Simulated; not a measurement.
**Where H_i (bond centre, by Cl) puts its levels in the gap of KCl (Fm-3m)**

Wanted: the transition levels of a hydrogen interstitial in KCl (Fm-3m), from a cell of 54 host atoms with 1 H put in.

Method: place-levels on PBEsol runs: charge-transition levels and formation energies with image-charge correction and potential alignment at the atomic sites.

Report form: the programs' logs are mostly left out.

### 1. The structure

The cell holds 55 atoms: 27 K, 27 Cl and 1 H. Cell: a = 13.243 Å, b = 13.243 Å, c = 13.243 Å, α = 60.0°, β = 60.0°, γ = 60.0°. It derives from KCl (space group Fm-3m). Nearest the centre at fractional (0.431, 0.569, 0.569): H55 at 0.00 Å, Cl28 at 1.29 Å, K35 at 1.83 Å, K51 at 3.38 Å, K47 at 3.38 Å, K29 at 3.38 Å, K33 at 3.38 Å, Cl16 at 3.62 Å.

Known beforehand: the electronic dielectric constant, 2.38, and the static one, 5.25, from a response run on this crystal (DFPT, PBEsol) at that run's own cell.

The cell's shortest repeat is 13.2 Å.

### 2. What was run first

Levels follow from differences of total energies between charge states, each relaxed by itself.

Each atom starts 0.05 Å or so off its site in a random direction: a symmetric start keeps its symmetry, and would miss off-centre moves and Jahn–Teller distortions. Forces are taken at one point at (¼, ¼, ¼). The cell holds 1 electron more than the neutral one, with a uniform background that keeps it neutral on the whole.

The sampling was tested on the host first: at the k-points planned (1x1x1 shifted 0.25 0.25 0.25) its energy lies 0.001 eV an atom from the dense-mesh value, under the bound of 0.02 eV set for this test; that bounds the host's error, not the defect's.

One of the inputs; charge, spin and start change from state to state.

File qm1.relax/input.yaml:

```yaml
crystal:
  lattice:
    - [0.0, 9.36444517, 9.36444517]
    - [9.36444517, 0.0, 9.36444517]
    - [9.36444517, 9.36444517, 0.0]
  atoms:
    - { symbol: K, position: [0.0, 0.0, 0.0] }
    - { symbol: Cl, position: [0.16666667, 0.16666667, 0.16666667] }
[... 7 atom lines left out ...]
    - { symbol: Cl, position: [0.16666667, 0.5, 0.5] }
[... 1 atom line left out ...]
    - { symbol: Cl, position: [0.16666667, 0.5, 0.83333333] }
[... 3 atom lines left out ...]
    - { symbol: Cl, position: [0.16666667, 0.83333333, 0.5] }
    - { symbol: K, position: [0.0, 0.66666667, 0.66666667] }
[... 3 atom lines left out ...]
    - { symbol: K, position: [0.33333333, 0.0, 0.33333333] }
[... 2 atom lines left out ...]
    - { symbol: Cl, position: [0.5, 0.16666667, 0.83333333] }
    - { symbol: K, position: [0.33333333, 0.33333333, 0.0] }
[... 2 atom lines left out ...]
    - { symbol: Cl, position: [0.5, 0.5, 0.5] }
    - { symbol: K, position: [0.33333333, 0.33333333, 0.66666667] }
    - { symbol: Cl, position: [0.5, 0.5, 0.83333333] }
[... 1 atom line left out ...]
    - { symbol: Cl, position: [0.5, 0.83333333, 0.16666667] }
    - { symbol: K, position: [0.33333333, 0.66666667, 0.33333333] }
    - { symbol: Cl, position: [0.5, 0.83333333, 0.5] }
    - { symbol: K, position: [0.33333333, 0.66666667, 0.66666667] }
[... 9 atom lines left out ...]
    - { symbol: K, position: [0.66666667, 0.33333333, 0.33333333] }
    - { symbol: Cl, position: [0.83333333, 0.5, 0.5] }
    - { symbol: K, position: [0.66666667, 0.33333333, 0.66666667] }
[... 3 atom lines left out ...]
    - { symbol: K, position: [0.66666667, 0.66666667, 0.33333333] }
[... 1 atom line left out ...]
    - { symbol: K, position: [0.66666667, 0.66666667, 0.66666667] }
[... 1 atom line left out ...]
    - { symbol: H, position: [0.431039, 0.568961, 0.568961] }
  host:
    repeats: [3, 3, 3]
    atoms:
      - { symbol: K, position: [0.0, 0.0, 0.0] }
      - { symbol: Cl, position: [0.5, 0.5, 0.5] }
total_charge: -1
basis:
  ecutwfc: 420
  xc_grid: 2
hamiltonian:
  xc: pbesol
kpoints:
  mp_grid: { grid: [1, 1, 1], shift: [0.25, 0.25, 0.25] }
scf:
  occupations: { method: fixed }
  max_iter: 60
output:
  forces: true
  charged_corrections:
    epsilon: 2.38
    static_epsilon: 5.25
    defect_position: [0.431039, 0.568961, 0.568961]
relax:
  f_tol: 0.02
  max_steps: 80
  random_displacement: { amplitude: 0.05, seed: 1370 }
checkpoint:
  write: "../qm1.relax.run"
  compress: false
  write_wavefunctions: true
  write_every: 100000
```

Launch:

```bash
dft run input.yaml --threads 4 --pin off --max-ram 14131MiB --backend cpu --events-out ev --progress --plain --runs-dir out
```

Defect states can disperse in a cell of this size, so the energy is taken again at a 2×2×2 shifted mesh, on the relaxed structure.

The run of this state that the levels use, under PBEsol:

File qm1.point/input.yaml:

```yaml
crystal:
  checkpoint: "../qm1.relax.run"
  host: checkpoint
total_charge: -1
basis:
  ecutwfc: 420
  xc_grid: 2
hamiltonian:
  xc: pbesol
kpoints:
  mp_grid: { grid: [2, 2, 2], shift: [0.5, 0.5, 0.5] }
scf:
  occupations: { method: fermi_dirac, width: 0.01 }
  max_iter: 60
output:
  forces: true
  eigenvalues: true
  charged_corrections:
    epsilon: 2.38
    static_epsilon: 5.25
    defect_position: [0.431039, 0.568961, 0.568961]
  eigenstates: { localisation: true }
  populations: true
  band_densities: [{ bands: [v1, v1] }, { bands: [c1, c1] }]
  write_density: true
  write_potential: true
  volumetric_format: npy
checkpoint:
  read: "../qm1.relax.run"
  write: "../qm1.point.run"
  compress: false
  write_wavefunctions: false
  write_every: 100000
```

Relaxations under PBEsol at one point at (¼, ¼, ¼); times on 4 threads of Arm Neoverse V2, shared host:

| charge | moment (μB) | occupations | outcome | steps | largest displacement against the far atoms (Å) | time |
| --- | --- | --- | --- | --- | --- | --- |
| −1 | 0 | fixed | converged | 16 | 2.21 | 3.4 min |
| 0 | 1 | fixed | converged | 17 | 2.23 | 9 min |
| +1 | 0 | fixed | converged | 18 | 1.58 | 3.8 min |

Single points under PBEsol at a 2×2×2 shifted mesh; times on 4 threads of Arm Neoverse V2, shared host:

| charge | moment (μB) | occupations | outcome | time |
| --- | --- | --- | --- | --- |
| −1 | 0 | fermi-dirac | converged | 2.1 min |
| 0 | 1 | fermi-dirac | converged | 4.1 min |
| +1 | 0 | fermi-dirac | converged | 1.9 min |

Distances (Å) from H55 to the nearest atoms after relaxation with PBEsol:

| charge | moment (μB) | 1. | 2. | 3. | 4. | 5. | 6. |
| --- | --- | --- | --- | --- | --- | --- | --- |
| −1 | 0 | K 2.45 | K 2.46 | K 2.46 | K 2.46 | Cl 3.06 | Cl 3.06 |
| 0 | 1 | K 2.71 | K 2.72 | K 2.72 | K 2.72 | Cl 2.73 | Cl 2.73 |
| +1 | 0 | Cl 1.57 | Cl 1.57 | K 2.68 | K 2.69 | Cl 3.81 | Cl 3.82 |

### 3. Placing the levels, PBEsol

A charged cell interacts with its images and the background, and its potential has another zero than the host's. place-levels removes the first by a point-charge model, screened by the static dielectric constant since the ions have relaxed around the charge, and the second by comparing potentials at atoms far from the defect.

The host is a run of the defect-free crystal in the same cutoffs, grids and k-points, so that basis and sampling errors cancel in part in the differences. The host is run in a cell of 2 atoms on a matching mesh. Its band edges are searched through the zone by a band path, so the gap is smaller than, or equal to, that on the mesh. Chemical potentials are energies per atom of H (H2 molecule), run with the same functional and cutoff.

File levels.point.yaml:

```yaml
host:
  run: host.point.run
states: [qm1.point.run, q0_M1.point.run, qp1.point.run]
geometry_from:
  qm1.point.run: qm1.relax.run
  q0_M1.point.run: q0_M1.relax.run
  qp1.point.run: qp1.relax.run
chemical_potentials:
  H:
    energy: -15.609288
    dataset: "<sha256 of the dataset>"
epsilon: 2.38
static_epsilon: 5.25
vertical:
  - { from: qm1.point.run, to: qm1.point_neutral.run }
  - { from: qp1.point.run, to: qp1.point_neutral.run }
```

Launch:

```bash
dft place-levels levels.point.yaml -- --threads 4 --pin off --max-ram 14131MiB
```

The job ended after 0.34 s (4 threads of Arm Neoverse V2, shared host).

Under PBEsol the gap is 5.10 eV, (+1/0) 3.45, (0/−1) 3.27 eV; the steps are inverted, so the lowest state changes at (+1/−1) 3.36 eV.

Levels between the charges placed, in eV above the valence top:

|  | gap (eV) | (+1/0) | (0/−1) |
| --- | --- | --- | --- |
| PBEsol | 5.10 | 3.45 | 3.27 |

Corrections by state:

| charge | moment (μB) | image terms and alignment (eV) | band filling (eV) | ε used | over the lowest of its charge, as the program ranks them, band filling apart (eV) |
| --- | --- | --- | --- | --- | --- |
| +1 | 0.0 | 0.310 | - | 5.25 | 0.000 |
| 0 | 1.0 | 0.000 | - | - | 0.000 |
| −1 | 0.0 | 0.301 | - | 5.25 | 0.000 |

The charged structures listed were also run neutral, and place-levels reads from each pair, by the potential or the spins, how wide the charge is by which they differ; that can be the carrier of either run.

| charge | rms radius (Å) | spread where it is widest against the cell (Å) | wide from (Å) | reading |
| --- | --- | --- | --- | --- |
| +1 | 6.3 | 4.18 | 1.87 | wide |
| −1 | 1.5 | 0.90 | 1.87 | narrow |

The neutral runs of these pairs need not share the spin of the lowest neutral state, and very wide values only mean spread over the cell.

From the program's caveats on the states, each cut to its opening words:

- charge +1: it parts from the run at its places by a charge that spreads by about 4.2 Å along one vector (1.9 Å or more is wide), by its potential at epsilon 2.38, taken [...]
- charge +1: the far atoms show a dipole or second moment of the defect's charge, for which the correction takes or leaves out 0.116 eV: further moments aren't read, and [...]
- charge +1: its displacements don't fall off away from the defect: farther atoms stand 0.055 Å off the host's places
- charge 0 (1 μB): flagged: stability check not made
- charge −1: its displacements don't fall off away from the defect: farther atoms stand 0.021 Å off the host's places

The host's formation energy from the elements is -2.000 eV per atom; it sets how far the chemical potentials can move.

Limit set by the element alone; other compounds of these elements are not counted. Chemical potentials from the elements' reference states: Cl 0.00 eV, K -4.00 eV, H 0.00 eV. Formation energies (Cl-rich), with the Fermi level at the valence top and at the conduction bottom (gap 5.10 eV):

| charge | at valence top (eV) | at conduction bottom (eV) | correction included (eV) |
| --- | --- | --- | --- |
| +1 | -1.18 | 3.93 | 0.31 |
| 0 | 2.27 | 2.27 | 0.00 |
| −1 | 5.54 | 0.43 | 0.30 |

| Fermi level (eV) | lowest formation energy (eV) |
| --- | --- |
| 0.00 | -1.18 |
| 0.46 | -0.71 |
| 0.93 | -0.25 |
| 1.39 | 0.21 |
| 1.85 | 0.68 |
| 2.32 | 1.14 |
| 2.79 | 1.61 |
| 3.25 | 2.07 |
| 3.71 | 1.82 |
| 4.18 | 1.36 |
| 4.64 | 0.90 |
| 5.10 | 0.43 |

Limit set by the element alone; other compounds of these elements are not counted. Chemical potentials from the elements' reference states: K 0.00 eV, Cl -4.00 eV, H 0.00 eV. Formation energies (K-rich), with the Fermi level at the valence top and at the conduction bottom (gap 5.10 eV):

| charge | at valence top (eV) | at conduction bottom (eV) | correction included (eV) |
| --- | --- | --- | --- |
| +1 | -1.18 | 3.93 | 0.31 |
| 0 | 2.27 | 2.27 | 0.00 |
| −1 | 5.54 | 0.43 | 0.30 |

(Fermi level (eV), lowest formation energy (eV)): (0.00, -1.18), (0.46, -0.71), (0.93, -0.25), (1.39, 0.21), (1.85, 0.68), (2.32, 1.14), (2.79, 1.61), (3.25, 2.07), (3.71, 1.82), (4.18, 1.36), (4.64, 0.90), (5.10, 0.43)

### 4. Effect of the sampling

The relaxations' own energies give the levels at their sampling, for comparison.

File levels.relax_mesh.yaml:

```yaml
host:
  run: host.relax.run
states: [qm1.relax.run, q0_M1.relax.run, qp1.relax.run]
chemical_potentials:
  H:
    energy: -15.609288
    dataset: "<sha256 of the dataset>"
```

Launch:

```bash
dft place-levels levels.relax_mesh.yaml -- --threads 4 --pin off --max-ram 14131MiB
```

Run time: 0.12 s. Hardware: 4 threads.

Levels between neighbouring charges, in eV above the valence top:

|  | gap (eV) | (+1/0) | (0/−1) |
| --- | --- | --- | --- |
| one point at (¼, ¼, ¼) | 5.10 | 3.45 | 3.25 |
| a 2×2×2 shifted mesh | 5.10 | 3.45 | 3.27 |

Going from one point at (¼, ¼, ¼) to a 2×2×2 shifted mesh moves the levels that carry no band-filling term by up to 0.01 eV and formation energies against the elements by up to 0.02 eV.

### 5. Placing the levels, r2SCAN

r2SCAN on the same structure is run to see how far the result rests on the functional, though not on the errors that semilocal functionals share; the sampling changes too, to one point at (¼, ¼, ¼), so differences hold both changes.

qm1.r2scan/input.yaml, as its differences from qm1.point/input.yaml of step 2:

```diff
@@ -5,8 +5,8 @@
 basis:
-  ecutwfc: 420
+  ecutwfc: 500
   xc_grid: 2
 hamiltonian:
-  xc: pbesol
+  xc: r2scan
 kpoints:
-  mp_grid: { grid: [2, 2, 2], shift: [0.5, 0.5, 0.5] }
+  mp_grid: { grid: [1, 1, 1], shift: [0.25, 0.25, 0.25] }
 scf:
@@ -28,4 +28,3 @@
 checkpoint:
-  read: "../qm1.relax.run"
-  write: "../qm1.point.run"
+  write: "../qm1.r2scan.run"
   compress: false
```

The job ended after 48 s (4 threads; peak memory 3.5 GiB; 3.1 min of CPU time).

File levels.r2scan.yaml:

```yaml
host:
  run: host.r2scan.run
  levels_from: { run: edges.r2scan.run }
states: [qm1.r2scan.run, q0_M1.r2scan.run, qp1.r2scan.run]
geometry_from:
  qm1.r2scan.run: qm1.relax.run
  q0_M1.r2scan.run: q0_M1.relax.run
  qp1.r2scan.run: qp1.relax.run
chemical_potentials:
  H:
    energy: -15.945667
    dataset: "<sha256 of the dataset>"
```

Launch:

```bash
dft place-levels levels.r2scan.yaml -- --threads 4 --pin off --max-ram 14131MiB
```

Run time: 0.22 s. Hardware: 4 threads.

Under r2SCAN the gap is 5.91 eV, (+1/0) 3.35, (0/−1) 3.73 eV.

### 6. Cost and result

Levels between neighbouring charges, in eV above each run's own valence top:

|  | gap (eV) | (+1/0) | (0/−1) | CPU time a state at this stage (restarts are quicker than cold starts) |
| --- | --- | --- | --- | --- |
| PBEsol, 2×2×2 shifted mesh | 5.10 | 3.45 | 3.27 | 10 min |
| r2SCAN on PBEsol structures, (¼, ¼, ¼) | 5.91 | 3.35 | 3.73 | 4.8 min |

### 7. Outcome

- gap of the host: 5.10 eV (PBEsol)
- level (plus 1/0): 3.45 eV above the valence top, not a change between lowest states
- level (0/minus 1): 3.27 eV above the valence top, not a change between lowest states
- level (plus 1/minus 1): 3.36 eV above the valence top
- lowest of the charges placed, just above the valence top (0.02 eV): +1
- lowest of the charges placed, just below the conduction bottom (0.02 eV): −1
- lowest formation energy at mid-gap of the charges run, Cl-rich: 1.37 eV
- lowest formation energy at mid-gap of the charges run, K-rich: 1.37 eV

In words: Of the charges placed (−1, 0 and +1), the lowest changes at 3.36 eV (+1/−1) above the valence top, in a gap of 5.10 eV. (+1/−1) passes over charge 0, which lies 0.09 eV above the two there; a lower structure or spin state of it, if missed, would change that. Charges above +1 and below −1 were not placed, so these runs say nothing of levels that involve them. States placed: +1 at 0 μB; 0 at 1 μB; −1 at 0 μB. Other spin states or structures, where not listed, weren't placed. At charge −1, 0 and +1 the atom put in ends up to 2.2 Å from its starting place, so the name tells the start alone and the levels can join different sites. H is taken at its element; compounds, which aren't counted here, bound the chemical potentials and would shift these formation energies. Going from one point at (¼, ¼, ¼) to a 2×2×2 shifted mesh moves the levels that carry no band-filling term by up to 0.01 eV and formation energies against the elements by up to 0.02 eV. Limits: PBEsol makes the gap too small and tends to spread out bound carriers; where a gas molecule sets a chemical potential or the host's formation energy, its binding is uncorrected.

[Logs are printed without paths, hosts, clocks, repeated set-up lines and the standing remarks that a program may print on its own settings, such as how far it seeks lower states.]

[Hosts, paths, dates, database ids (printed as entryN), source tags and the programs' standing remarks are cut or masked in the printed files.]

[Where a table of states has a column of steps, it counts the stored structures, which are thinned; the runs took as many ionic steps or more.]

[A defect's name tells the site on which it was built; relaxed atoms can leave that site.]

[For some hosts the program warned that the k-mesh of the response run may be too coarse for force constants and the static dielectric constant; such warnings are not shown here.]
